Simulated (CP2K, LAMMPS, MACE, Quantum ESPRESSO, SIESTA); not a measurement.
**Relaxing glassy 83P2O5-17Al2O3 (mol %) (80 atoms) with cheaper methods**

Aim: relax glassy 83P2O5-17Al2O3 (mol %) (80 atoms) with MACE MPA-0 medium, CP2K double zeta and SIESTA DZP, then solve each end with plane waves to see how good it is.

All numbers are calculated, not measured.

### 1. Set-up

The cell holds 80 atoms (20 P, 4 Al and 56 O), with edges of 10.28, 10.28 and 10.28 Å. Recipe: 80 atoms (20 P, 4 Al, 56 O) placed at random at 2.43 g/cm³, melted at 4000 K for 10 ps at fixed volume with the Morse and Coulomb pair potential with partial charges (Pedone, Malavasi, Menziani, Cormack and Segre, J. Phys. Chem. B 110, 11780 (2006)). Quenched from 4000 K to 300 K at 6 K/ps and fixed volume, held 10 ps at zero pressure.

### 2. The judge

Quantum ESPRESSO 7.5: Kohn-Sham DFT, PBE, SSSP efficiency 1.3.0 pseudopotentials, plane waves. Its input for the start:

```
&control
  calculation = 'scf'
  pseudo_dir = './pseudo'
  outdir = './tmp'
  disk_io = 'none'
  tprnfor = .true.
  tstress = .true.
/
&system
  ibrav = 0
  nat = 80
  ntyp = 3
  ecutwfc = 60
  ecutrho = 480
  nosym = .true.
  occupations = 'smearing'
  smearing = 'fd'
  degauss = 0.003675
/
&electrons
  conv_thr = 4.0e-07
  electron_maxstep = 100
  mixing_beta = 0.4
  mixing_mode = 'plain'
  diagonalization = 'david'
/
ATOMIC_SPECIES
P 30.974 P.upf
Al 26.982 Al.upf
O 15.999 O.upf
CELL_PARAMETERS angstrom
10.27956 0.00000 0.00000
0.00000 10.27956 0.00000
0.00000 0.00000 10.27956
ATOMIC_POSITIONS crystal
P 0.46628 0.59538 0.94347
P 0.14172 0.07847 0.52489
P 0.49430 0.19631 0.38412
[... 75 atom lines left out ...]
O 0.83041 0.12549 0.74140
O 0.42792 0.20610 0.84422
K_POINTS gamma
```

The job ended after 2.1 min (4 MPI ranks of Arm Neoverse V2, shared host; peak memory 3.3 GiB).

At the start it finds an r.m.s. force component of 1.7 eV/Å and a pressure of 2.9 GPa. The same input is run at the end of each relaxation.

### 3. The relaxations

The DFT methods use the judge's functional, PBE. 

| method | basis or training data | geometry steps | reached its threshold | own energy change (meV/atom) | r.m.s. move (Å) | largest move (Å) |
| --- | --- | --- | --- | --- | --- | --- |
| MACE MPA-0 medium | trained on PBE(+U) plane-wave data | 81 | yes | -125.8 | 0.47 | 1.16 |
| CP2K double zeta | DZVP-MOLOPT-SR, GTH-PBE potentials, 480 Ry | 93 | no | -155.1 | 0.39 | 1.15 |
| SIESTA DZP | DZP orbitals, shift 0.01 Ry, mesh 400 Ry | 61 | no | -156.2 | 0.29 | 0.74 |

### 4. The ends, solved with plane waves

| geometry | energy less the start's (meV/atom) | r.m.s. force (eV/Å) | longest force (eV/Å) | pressure (GPa) | Kohn-Sham gap (eV) |
| --- | --- | --- | --- | --- | --- |
| start | 0.0 | 1.688 | 7.83 | 2.93 | 1.61 |
| end of MACE MPA-0 medium | -133.4 | 0.140 | 0.46 | -0.33 | 3.23 |
| end of CP2K double zeta | -128.6 | 0.227 | 0.90 | -2.08 | 3.19 |
| end of SIESTA DZP | -111.3 | 0.321 | 1.21 | -5.86 | 2.85 |

### 5. Do they end in the same place?

Distances between the ends, with any common shift taken off:

| ends | r.m.s. (Å) | largest (Å) |
| --- | --- | --- |
| MACE MPA-0 medium and CP2K double zeta | 0.223 | 0.59 |
| MACE MPA-0 medium and SIESTA DZP | 0.342 | 0.64 |
| CP2K double zeta and SIESTA DZP | 0.228 | 0.55 |

Bonds, counted by one set of cutoffs taken from the start, with their mean length:

| geometry | O-P (under 2.08 Å) | Al-O (under 2.27 Å) |
| --- | --- | --- |
| start | 82 at 1.55 Å | 17 at 1.82 Å |
| MACE MPA-0 medium | 81 at 1.57 Å | 17 at 1.81 Å |
| CP2K double zeta | 81 at 1.58 Å | 18 at 1.84 Å |
| SIESTA DZP | 82 at 1.60 Å | 18 at 1.86 Å |

### 6. Outcome

By plane waves the end of MACE MPA-0 medium lies lowest, 133.4 meV/atom under the start; CP2K double zeta ends 4.8 meV/atom higher and SIESTA DZP ends 22.1 meV/atom higher. The plane-wave r.m.s. force is smallest after MACE MPA-0 medium (0.14 eV/Å) and largest after SIESTA DZP (0.32 eV/Å), against 1.7 eV/Å at the start. CP2K double zeta and SIESTA DZP stopped short of their threshold, so those ends aren't minima even at their own level.

Own against plane-wave energy change: MACE MPA-0 medium -125.8 against -133.4, CP2K double zeta -155.1 against -128.6 and SIESTA DZP -156.2 against -111.3 meV/atom. The ends of MACE MPA-0 medium and SIESTA DZP differ by up to 0.64 Å for one atom, so they aren't one minimum, and their energies differ by path as well as by method. Bonds formed and lost against the start: MACE MPA-0 medium 0 and 1, CP2K double zeta 1 and 1 and SIESTA DZP 1 and 0, of 99. The pressure at the ends spans -5.9 to -0.3 GPa, from 2.9 GPa at the start.

Caveats: Plane waves didn't relax the cell themselves, so each end could still go down at that level. The methods had unlike step limits and thresholds. The quench rate of 6 K/ps is many orders above laboratory rates, so the cell is likely richer in defects and strain than a real sample. The reference samples only Γ, in a cell whose shortest periodic width is 10 Å. The plane-wave runs aren't exact: their cutoffs and mesh weren't converged further here. SIESTA's automatically made basis is far from complete, and its potentials were converted by us (checked for H, C, O, Si, Ge and Ca alone). Where levels are smeared, the DFT runs use Fermi–Dirac occupations at 580 K (0.05 eV), and energies are free energies.

[Logs are printed without paths, hosts, clocks, repeated set-up lines and the standing remarks that a program may print on its own settings, such as how far it seeks lower states.]

[Hosts, paths, dates, database ids (printed as entryN), source tags and the programs' standing remarks are cut or masked in the printed files.]
